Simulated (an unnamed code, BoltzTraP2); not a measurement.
# HfSeS: band edges, effective masses and transport

Wanted: the gap, valleys, effective masses and constant-relaxation-time transport of HfSeS.

Program: the unnamed code. Level of theory: DFT PBEsol+D4, scalar-relativistic, plane waves, PAW. Results are calculated unless marked as measured.

## Step 1: The structure

Symmetry: P3m1, No. 156, trigonal system. The conventional cell has a = 3.702 Å, b = 3.702 Å, c = 6.283 Å, α = 90.00°, β = 90.00°, γ = 120.00°. Nearest to Hf lie 3 S at 2.54 Å and 3 Se at 2.67 Å. Se has 3 Hf at 2.67 Å nearest. S has 3 Hf at 2.54 Å nearest. Farther neighbours and most contacts between anions are not listed.

## Step 2: A first look on a coarse mesh

A cheap first run: it tells metal from semiconductor and sets the mesh and the occupations of what follows.

input.yaml reads:

```yaml
crystal:
  lattice:
    - [3.702041, 0.0, 0.0]
    - [-1.85102, 3.206061, 0.0]
    - [0.0, 0.0, 6.283161]
  atoms:
    - { symbol: Hf, position: [0.0, 0.0, 0.988121] }
    - { symbol: Se, position: [0.333333, 0.666667, 0.242484] }
    - { symbol: S, position: [0.666667, 0.333333, 0.769395] }
kpoints:
  mp_grid: { grid: [6, 6, 4] }
hamiltonian:
  xc: pbesol
  dispersion: d4
scf:
  occupations: { method: gaussian, width: 0.1 }
output:
  forces: true
  stress: true
  eigenvalues: true
```

On the command line:

```bash
dft run input.yaml --threads 2 --pin off --max-ram 5120MiB --backend cpu --events-out ev --progress --plain --runs-dir out
```

Numbers of over 12 decimals in the logs are rounded to 6 here.

The program printed:

```text
Warning: the atoms were moved onto the symmetric positions of the space group found under crystal.symmetry.tolerance 1.0e-5 (fractional; no operation is sought that the atoms, as they stand in a round, miss by more than twice it, and no atom is moved by as much as it), and the run uses the moved positions. Before a round's move an operation carried an atom to 3.70e-6 Å from where it should land, the largest such dist [...]
Engine: dft, x86_64-unknown-linux-gnu
Pseudopotentials: kind: paw
Pseudopotential: Hf, paw, valence charge 26, recommended cutoff 420 eV (normal), Hf.paw
Pseudopotential: Se, paw, valence charge 16, recommended cutoff 420 eV (normal), Se.paw
Pseudopotential: S, paw, valence charge 6, recommended cutoff 420 eV (normal), S.paw
Functional definition: PBEsol
  exchange = pbesol_x
  correlation = pbesol_c
Crystal: 3 atoms, lattice volume = 74.575 Å³
Basis set: ecut = 420 eV, 1461 PW (Γ), exchange–correlation on 50×50×90 points (8 copies of the dense FFT grid, shifted against one another)
Bands: 29, of which v1, the nominal top of the filled ones, is band 24 counted from 1 (23 counted from 0)
Symmetry: 6 space group operations
Space group: P3m1 (ITA 156), of the structure as read, at distance tolerance 4.2e-5 Å
k-points: 24 of 144 (time reversal used)
Non-local potential: Hf, projectors of the file, l = 0: 3, l = 1: 2, l = 2: 2, l = 3: 3
Non-local potential: Se, projectors of the file, l = 0: 2, l = 1: 2, l = 2: 3, l = 3: 1
Non-local potential: S, projectors of the file, l = 0: 2, l = 1: 2, l = 2: 2
PAW form: soft (Blöchl's): semilocal exchange-correlation on the pseudo side does not see the compensation charge
PAW frozen core: Hf, regenerated for the run's functional, and the local potential with it (the file was generated under x = pbe(κ = 0.804, μ = 0.219515), c = pbe(β = 0.066725))
PAW frozen core: Se, regenerated for the run's functional, and the local potential with it (the file was generated under x = pbe(κ = 0.804, μ = 0.219515), c = pbe(β = 0.066725))
PAW frozen core: S, regenerated for the run's functional, and the local potential with it (the file was generated under x = pbe(κ = 0.804, μ = 0.219515), c = pbe(β = 0.066725))
PAW one-centre angular grid: Hf, 590 points (default); XC on 64 Gauss nodes
PAW one-centre angular grid: Se, 590 points (default); XC on 64 Gauss nodes
PAW one-centre angular grid: S, 110 points (default); XC on 64 Gauss nodes
Initial density: superposition of atomic densities (neutral atoms: chi_scale 0, normalization atom), corrected by the library's trained network
Initial wavefunctions: pseudopotential atomic-orbital guess
Functional: x = pbesol(κ = 0.804, μ = 0.123457), c = pbesol(β = 0.046)
SCF iter   1: F=—  HF=-21911.931418 eV  |F-HF|=—  |Δ(HF+E_count)|=         —  Δρ=4.12e-3  dr2=2.59e-2  ethr=1.77e-3  ⟨swp⟩=5.3  Hψ=2594  notcnv=0
preconditioner: auto → Resta (q_TF=auto, 2.535 Å⁻¹)  ε∞=4.9  [insulator: Δε(μ)=0.649 eV  Ē_g=11.985 eV  σ=0.100 eV  W_gap=1.00  n_scr=22 (ndim 8)  ℏωp=23.6 eV  f_vac=0.152  D(μ)=0.00/eV (n_scr^D=0)  ε∞_Penn≈4.9]
SCF iter   2: F=—  HF=-21911.926117 eV  |F-HF|=—  |Δ(HF+E_count)|=   5.30e-3  Δρ=1.39e-3  dr2=1.69e-3  ethr=5.39e-5  ⟨swp⟩=2.0  Hψ=998  notcnv=0
SCF iter   3: F=—  HF=-21911.926145 eV  |F-HF|=—  |Δ(HF+E_count)|=   2.82e-5  Δρ=6.02e-4  dr2=2.50e-4  ethr=3.52e-6  ⟨swp⟩=2.0  Hψ=1028  notcnv=0
SCF iter   4: F=—  HF=-21911.926234 eV  |F-HF|=—  |Δ(HF+E_count)|=   8.84e-5  Δρ=2.67e-4  dr2=7.57e-5  ethr=5.21e-7  ⟨swp⟩=2.0  Hψ=1243  notcnv=0  defer=1
SCF iter   5: F=—  HF=-21911.926239 eV  |F-HF|=—  |Δ(HF+E_count)|=   4.90e-6  Δρ=7.84e-5  dr2=5.49e-6  ethr=1.58e-7  ⟨swp⟩=2.0  Hψ=1089  notcnv=0
SCF iter   6: F=—  HF=-21911.926247 eV  |F-HF|=—  |Δ(HF+E_count)|=   8.27e-6  Δρ=3.55e-5  dr2=1.38e-6  ethr=1.14e-8  ⟨swp⟩=2.0  Hψ=1228  notcnv=0
SCF iter   7: F=—  HF=-21911.926249 eV  |F-HF|=—  |Δ(HF+E_count)|=   2.52e-6  Δρ=1.03e-5  dr2=1.41e-7  ethr=2.88e-9  ⟨swp⟩=2.0  Hψ=1252  notcnv=0
SCF iter   8: F=-21911.926250 eV  HF=-21911.926250 eV  |F-HF|=1.50e-8  |Δ(HF+E_count)|=   2.21e-7  Δρ=3.41e-6  dr2=1.37e-8  ethr=2.08e-10  ⟨swp⟩=7.9  Hψ=2858  notcnv=0
SCF 1 converged in 8 iterations: F = -21911.926250 eV  dr2 = 1.37e-8
  greatest PAW one-centre occupation: 1.000 electrons in one spin orbital (limit 2), on the Se atom at site 1 (counted from 0), in its partial waves of l = 2
SCF converged after 8 iterations
Free energy (F): -21911.926250 eV
Harris-Foulkes:  -21911.926250 eV  (|F-HF|=1.50e-8)
Internal energy: -21911.926250 eV  (E = F + TS)
E sigma→0 (E₀):  -21911.926250 eV
Entropy (-TS):   -0.000000 eV (-0.000 meV/atom)
Fermi energy:    9.482911 eV
--- Per-component energies (eV) ---
  E_band       = -591.458027
  E_kinetic    = 645.989630
  E_local      = -10896.953464  (includes V_loc(G=0)·N_el)
  E_nonlocal   = -1802.924999
  E_hartree    = 5138.585395
  E_xc         = -496.582033
  E_vxc        = -450.652116  (∫ρ·V_xc dr)
  E_paw        = -9257.758252  (= ΣΔE_a)
  E_vpaw       = 1635.912593  (= ΣTr[D̂ρ^β])
  E_aug_tail   = -0.000568  (compensation charges beyond the density's cutoff)
  E_ewald      = -5244.131766
  E_disp       = -0.471683  (pairwise vdW)
  E_core_change = 2.321491  (= ΣΔE_core)
  E_smearing   = -0.000000  (= −TS)
  E_closure    = -0.000000  (closes the sum)
  Σ components = -21911.926250   (vs F -21911.926250, Δ=0.00e0)
--- Forces (eV/Å), atoms counted from 1 ---
  atom   1  Hf    -0.00000000    -0.00000000    -0.07291053
  atom   2  Se     0.00000000     0.00000000     0.04827449
  atom   3  S     -0.00000000    -0.00000000     0.02456875
  max |Σ_I F_I| component: 6.73e-5 eV/Å
--- Stress (GPa, compression-positive) ---
       -2.763165      -0.000000      -0.000000
       -0.000000      -2.763165       0.000000
       -0.000000      -0.000000      -1.357956
  P = ⅓ Tr σ = -2.2948 GPa (-22.948 kbar)
--- Band table (eV; the first three rows and the last of 24) ---
  k-point 0: bands = [... 20 lower, 6.1727, 8.8059, 9.1395, 9.1395, 10.6806, 10.6806, 11.2424, 13.6313, ... 1 higher]
  k-point 1: bands = [... 20 lower, 6.1833, 8.0287, 9.0965, 9.0965, 10.6691, 10.6691, 11.4113, 14.2608, ... 1 higher]
  k-point 2: bands = [... 20 lower, 6.1940, 7.2401, 9.0543, 9.0543, 10.6575, 10.6575, 11.4842, 14.5482, ... 1 higher]
  k-point 23: bands = [... 20 lower, 5.3779, 6.7826, 7.0809, 7.1535, 11.3940, 11.9081, 12.0914, 14.5976, ... 1 higher]
```

Elapsed: 1.9 s, on 2 threads of Intel Xeon Platinum 8488C (Sapphire Rapids), shared host; peak memory 0.41 GiB; 3.5 s of CPU time.

In the SCF lines HF is the Harris–Foulkes energy and dr2 the Hartree energy of the density residual, in eV; the loop may stop once dr2 is under the threshold and the program's other checks hold. Hψ counts applications of the Hamiltonian.

This step gave:

| Property | Result |
| --- | --- |
| free energy | -21911.9262 eV |
| pressure | -2.295 GPa |
| energy per atom | -7303.9754 eV |
| volume per atom | 24.86 Å³ |
| VBM k | 0, 0, 0 |
| CBM k | 0, -0.5, -0.5 |
| gap on the ground-state mesh | 0.6914 eV |
| direct gap on the ground-state mesh | 1.541 eV |

Force by atom:

```tsv
atom	x (eV/Å)	y (eV/Å)	z (eV/Å)	size
Hf1	0.0000	0.0000	-0.0729	0.0729
Se2	0.0000	0.0000	0.0483	0.0483
S3	0.0000	0.0000	0.0246	0.0246
```

The cell starts stretched (-2.3 GPa), and the mesh shows a gap of 0.69 eV.

## Step 3: Relaxing the structure, k-mesh 9×9×6

Band edges move by tens of meV for each per cent of volume, so cell and ions are relaxed before anything is read from the bands.

input.yaml, the sections that differ from step 2:

```yaml
kpoints:
  mp_grid: { grid: [9, 9, 6] }
scf:
  occupations: { method: gaussian, width: 0.02 }
relax:
  adjacent_minimum: "off"
  f_tol: 0.005
  max_steps: 80
  cell: { stress_tol: 0.05 }
# crystal, hamiltonian, output: as in step 2
```

The program printed:

```text
[...]
Crystal: 3 atoms, lattice volume = 74.575 Å³
Basis set: ecut = 420 eV, 1461 PW (Γ), exchange–correlation on 50×50×90 points (8 copies of the dense FFT grid, shifted against one another)
Bands: 29, of which v1, the nominal top of the filled ones, is band 24 counted from 1 (23 counted from 0)
Symmetry: 6 space group operations
[...]
k-points: 62 of 486 (time reversal used)
[...]
SCF iter   1: F=—  HF=-21911.947893 eV  |F-HF|=—  |Δ(HF+E_count)|=         —  Δρ=4.41e-3  dr2=2.94e-2  ethr=1.77e-3  ⟨swp⟩=5.8  Hψ=6873  notcnv=0
[...]
SCF iter   8: F=-21911.941934 eV  HF=-21911.941933 eV  |F-HF|=1.82e-8  |Δ(HF+E_count)|=   2.40e-7  Δρ=3.43e-6  dr2=1.28e-8  ethr=2.08e-10  ⟨swp⟩=8.4  Hψ=7370  notcnv=0
SCF 1 converged in 8 iterations: F = -21911.941934 eV  dr2 = 1.28e-8
[...]
relax step   1: F+E_penalty+E_count = -21911.94193351 eV  Δ(F+E_penalty+E_count) = +0.000e0 eV  max|allowed force component| = 8.574e-2 eV/Å  Δτ_max = 0.0000 Å  P = -2.392 GPa  Ω = 74.575 Å³  (8 SCF iters, dr2 threshold 1.00e-7 eV, accepted)
Crystal: 3 atoms, lattice volume = 65.601 Å³
Basis set: ecut = 420 eV, 1287 PW (Γ), exchange–correlation on 50×50×90 points (8 copies of the dense FFT grid, shifted against one another)
[...]
SCF iter   1: F=—  HF=-21912.284042 eV  |F-HF|=—  |Δ(HF+E_count)|=         —  Δρ=2.68e-2  dr2=1.72e0  ethr=3.10e-3  ⟨swp⟩=5.2  Hψ=6749  notcnv=0
[...]
SCF iter   8: F=-21911.945179 eV  HF=-21911.945179 eV  |F-HF|=1.63e-8  |Δ(HF+E_count)|=   1.03e-7  Δρ=9.28e-6  dr2=4.12e-8  ethr=6.25e-10  ⟨swp⟩=9.1  Hψ=8141  notcnv=0
SCF 2 converged in 8 iterations: F = -21911.945179 eV  dr2 = 4.12e-8
relax step   2: F+E_penalty+E_count = -21911.94517855 eV  Δ(F+E_penalty+E_count) = -3.245e-3 eV  max|allowed force component| = 3.981e-1 eV/Å  Δτ_max = 0.1644 Å  P = +0.503 GPa  Ω = 65.601 Å³  energy of the carried Pulay correction = +1.400e-3 eV  (8 SCF iters, dr2 threshold 3.00e-7 eV, accepted)
Crystal: 3 atoms, lattice volume = 68.119 Å³
Basis set: ecut = 420 eV, 1305 PW (Γ), exchange–correlation on 50×50×90 points (8 copies of the dense FFT grid, shifted against one another)
iter 1 solved again at ethr=4.55e-4 eV; its pass at ethr=3.10e-3 eV (dr2=2.18e-1 eV) is discarded
[...]
SCF iter   8: F=-21911.996382 eV  HF=-21911.996382 eV  |F-HF|=1.30e-7  |Δ(HF+E_count)|=   1.81e-6  Δρ=1.26e-5  dr2=1.26e-7  ethr=6.25e-10  ⟨swp⟩=6.0  Hψ=8015  notcnv=0
SCF 3 converged in 8 iterations: F = -21911.996382 eV  dr2 = 1.26e-7
relax step   3: F+E_penalty+E_count = -21911.99638190 eV  Δ(F+E_penalty+E_count) = -5.120e-2 eV  max|allowed force component| = 1.480e-1 eV/Å  Δτ_max = 0.0645 Å  P = +0.190 GPa  Ω = 68.119 Å³  energy of the carried Pulay correction = +9.895e-4 eV  (8 SCF iters, dr2 threshold 3.00e-7 eV, accepted)
[...]
relax step   4: F+E_penalty+E_count = -21912.00303995 eV  Δ(F+E_penalty+E_count) = -6.658e-3 eV  max|allowed force component| = 4.604e-2 eV/Å  Δτ_max = 0.0350 Å  P = -0.169 GPa  Ω = 67.082 Å³  energy of the carried Pulay correction = +1.157e-3 eV  (7 SCF iters, dr2 threshold 3.00e-7 eV, accepted)
[...]
relax step   5: F+E_penalty+E_count = -21912.00328530 eV  Δ(F+E_penalty+E_count) = -2.453e-4 eV  max|allowed force component| = 1.002e-2 eV/Å  Δτ_max = 0.0051 Å  P = +0.026 GPa  Ω = 66.785 Å³  energy of the carried Pulay correction = +1.205e-3 eV  (6 SCF iters, dr2 threshold 2.01e-7 eV, accepted)
[...]
relax step   6: F+E_penalty+E_count = -21912.00328700 eV  Δ(F+E_penalty+E_count) = -1.697e-6 eV  max|allowed force component| = 3.124e-3 eV/Å  Δτ_max = 0.0019 Å  P = +0.005 GPa  Ω = 66.867 Å³  energy of the carried Pulay correction = +1.192e-3 eV  (6 SCF iters, dr2 threshold 6.28e-9 eV, accepted)
Basis set: ecut = 420 eV, 1303 PW (Γ), exchange–correlation on 50×50×80 points (8 copies of the dense FFT grid, shifted against one another)
[...]
SCF iter   7: F=-21912.002280 eV  HF=-21912.002280 eV  |F-HF|=0.00e0  |Δ(HF+E_count)|=  3.64e-12  Δρ=1.22e-7  dr2=1.11e-11  ethr=1.00e-12  ⟨swp⟩=6.0  Hψ=9188  notcnv=0
SCF 7 converged in 7 iterations: F = -21912.002280 eV  dr2 = 1.11e-11
relax step   7: F+E_penalty+E_count = -21912.00228040 eV  Δ(F+E_penalty+E_count) = +1.007e-3 eV  max|allowed force component| = 3.233e-3 eV/Å  Δτ_max = 0.0000 Å  P = +0.001 GPa  Ω = 66.867 Å³  stress off target by 1.56e-3 GPa  SCF on the basis re-selected at this cell (its energy is not comparable with the rows above)  (7 SCF iters)
basis re-selected at this cell: Δ(F+E_penalty+E_count) = +1.007e-3 eV, ΔP = -0.004 GPa vs the last step (what re-selecting the basis moved, of the pressure what is left beyond the Pulay correction that the steps carried, after the strain that the cell walked since its last selection, with what the two solves' SCF thresholds leave and, on support functions, any second-order correction that the steps lacked; it is no measure of the basis error at this ecutwfc). The dense FFT grid was sized anew with the basis: this SCF ran on 25×25×40 points, the steps before it on 25×25×45, so part of this shift can come from that change (see relax.cell in the input reference). [rest of the remark cut]
SCF converged after 7 iterations
Free energy (F): -21912.002280 eV
[...]
Internal energy: -21912.002280 eV  (E = F + TS)
E sigma→0 (E₀):  -21912.002280 eV
Fermi energy:    11.198735 eV
[...]
--- Forces (eV/Å), atoms counted from 1 ---
  atom   1  Hf    -0.00000000     0.00000000    -0.00323340
  atom   2  Se     0.00000000    -0.00000000     0.00279335
  atom   3  S     -0.00000000     0.00000000     0.00043924
  max |Σ_I F_I| component: 8.17e-7 eV/Å
--- Stress (GPa, compression-positive) ---
        0.001557      -0.000000      -0.000000
       -0.000000       0.001557      -0.000000
       -0.000000      -0.000000      -0.000248
  P = ⅓ Tr σ = 0.0010 GPa (0.010 kbar)
--- Band table (eV; the first three rows and the last of 62) ---
  k-point 0: bands = [... 20 lower, 7.9308, 10.8890, 11.0027, 11.0027, 12.4736, 12.4736, 12.8593, 15.6187, ... 1 higher]
  k-point 1: bands = [... 20 lower, 7.9447, 10.2825, 10.9462, 10.9462, 12.4598, 12.4598, 13.0451, 15.9268, ... 1 higher]
  k-point 2: bands = [... 20 lower, 7.9736, 9.1796, 10.8371, 10.8371, 12.4317, 12.4317, 13.1977, 16.2394, ... 1 higher]
  k-point 61: bands = [... 20 lower, 6.8213, 8.1348, 8.8016, 8.8215, 13.3195, 13.5692, 13.6641, 16.7390, ... 1 higher]
--- Relaxed structure (6 steps of the walk, 6 accepted, 1 SCFs on fresh bases) ---
  F+E_penalty+E_count = -21912.00228040 eV   max|allowed force component| = 3.233e-3 eV/Å   (the final SCF, on the basis selected at the relaxed cell)
  cell:  # Å, volume = 66.8667 Å³
    - [3.625749, -2.82726089931328e-7, 0]
    - [-1.812874, 3.139991, 0]
    - [0, 0, 5.873326]
  atoms:
    - { symbol: Hf, position: [0, 0, 0.987278] }
    - { symbol: Se, position: [0.333333, 0.666667, 0.264511] }
    - { symbol: S, position: [0.666667, 0.333333, 0.748211] }
```

The job ended after 33 s (2 threads; peak memory 0.51 GiB; 64 s of CPU time).

Relaxation path:

```tsv
step	energy less that of the first step (eV)	largest force component (eV/Å)	pressure (GPa)	volume (Å³)
1	0.0000	0.0857	-2.39	74.57
2	-0.0032	0.3981	0.50	65.60
3	-0.0544	0.1480	0.19	68.12
4	-0.0611	0.0460	-0.17	67.08
5	-0.0614	0.0100	0.03	66.79
6	-0.0614	0.0031	0.01	66.87
7*	-0.0603	0.0032	0.00	66.87
```

Relaxation steps marked * repeat the geometry before them on a plane-wave basis chosen anew for their cell, so energy and pressure can jump there.

The run keeps the 6 symmetry operations that it works with, so distortions that break them were not tested.

```tsv
conventional cell, symmetrised	before	after	change
a (Å)	3.702	3.626	-2.1 %
b (Å)	3.702	3.626	-2.1 %
c (Å)	6.283	5.873	-6.5 %
volume (Å³/atom)	24.86	22.29	-10.3 %
```

The atoms that moved most (Å, as changes of fractional coordinates times the final cell):

```tsv
atom	dx	dy	dz	length
Se2	0.000	0.000	0.129	0.129
S3	0.000	0.000	-0.124	0.124
```

The relaxed structure:

```xyz
3
Lattice="3.6257 0.0000 0.0000 -1.8129 3.1400 0.0000 0.0000 0.0000 5.8733" Properties=species:S:1:pos:R:3 pbc="T T T"
Hf    0.0000    0.0000    5.7986
Se    0.0000    2.0933    1.5536
S     1.8129    1.0467    4.3945
```

This step gave:

```
free energy                         : -21912.0023 eV
pressure                            : 9.56e-4 GPa
energy per atom                     : -7304.0008 eV
volume per atom                     : 22.29 Å³
CBM k                               : 0, 0.4444, -0.5
gap on the ground-state mesh        : 0.3932 eV
direct gap on the ground-state mesh : 1.471 eV
```

The relaxation ends with a largest force component of 0.0032 eV/Å and a pressure of 0.00 GPa.

## Step 4: Relaxation, k-mesh 12×12×6

This relaxation starts from the cell in which the run before ended, with a plane-wave basis chosen for that cell.

input.yaml, the sections that differ from step 3:

```yaml
crystal:
  lattice:
    - [3.6257486754, -2.827e-07, 0.0]
    - [-1.8128740928, 3.139990602, 0.0]
    - [0.0, 0.0, 5.8733256014]
  atoms:
    - { symbol: Hf, position: [0.0, 0.0, 0.9872777818] }
    - { symbol: Se, position: [0.3333333333, 0.6666666667, 0.2645112433] }
    - { symbol: S, position: [0.6666666667, 0.3333333333, 0.748210975] }
kpoints:
  mp_grid: { grid: [12, 12, 6] }
output:
  forces: true
  stress: true
  eigenvalues: true
  write_density: true
  write_potential: true
  elf: true
  volumetric_format: npy
# hamiltonian, scf, relax: as in step 3
```

The program printed:

```text
[...]
Crystal: 3 atoms, lattice volume = 66.867 Å³
Basis set: ecut = 420 eV, 1303 PW (Γ), exchange–correlation on 50×50×80 points (8 copies of the dense FFT grid, shifted against one another)
Bands: 29, of which v1, the nominal top of the filled ones, is band 24 counted from 1 (23 counted from 0)
Symmetry: 6 space group operations
[...]
k-points: 100 of 864 (time reversal used)
[...]
--- Relaxed structure (3 steps of the walk, 2 accepted, 1 SCFs on fresh bases) ---
[...]
cell:  # Å, volume = 66.8243 Å³
    - [3.624533, -2.8264831527059466e-7, 0]
    - [-1.812266, 3.138938, 0]
    - [0.0, 0, 5.873538]
  atoms:
    - { symbol: Hf, position: [0, 0, 0.987243] }
    - { symbol: Se, position: [0.333333, 0.666667, 0.264662] }
    - { symbol: S, position: [0.666667, 0.333333, 0.748095] }
[key lines of the parts left out:]
SCF converged after 4 iterations
Free energy (F): -21912.004379 eV
Fermi energy:    11.191177 eV
P = ⅓ Tr σ = -0.0010 GPa (-0.010 kbar)
```

The job ended after 25 s (2 threads; peak memory 0.53 GiB; 49 s of CPU time).

Little changed from the start: no atom moved by 0.005 Å and no cell edge by 0.1 %.

This step gave:

- free energy: -21912.0044 eV
- pressure: -9.69e-4 GPa
- energy per atom: -7304.0015 eV
- volume per atom: 22.27 Å³
- CBM k: 0, -0.5, -0.5
- gap on the ground-state mesh: 0.3527 eV
- direct gap on the ground-state mesh: 1.448 eV

For the gap on the ground-state mesh, step 3 gave 0.393 eV; this run, with k-mesh 12×12×6, gives 0.353 eV.

[end of part 1 of 3]

[Launcher and loader lines and one remark on files are left out of these logs.]

[Logs are printed without paths, hosts, clocks, repeated set-up lines and the standing remarks that a program may print on its own settings, such as how far it seeks lower states.]

[Hosts, paths, dates, database ids (printed as entryN), source tags and the programs' standing remarks are cut or masked in the printed files.]
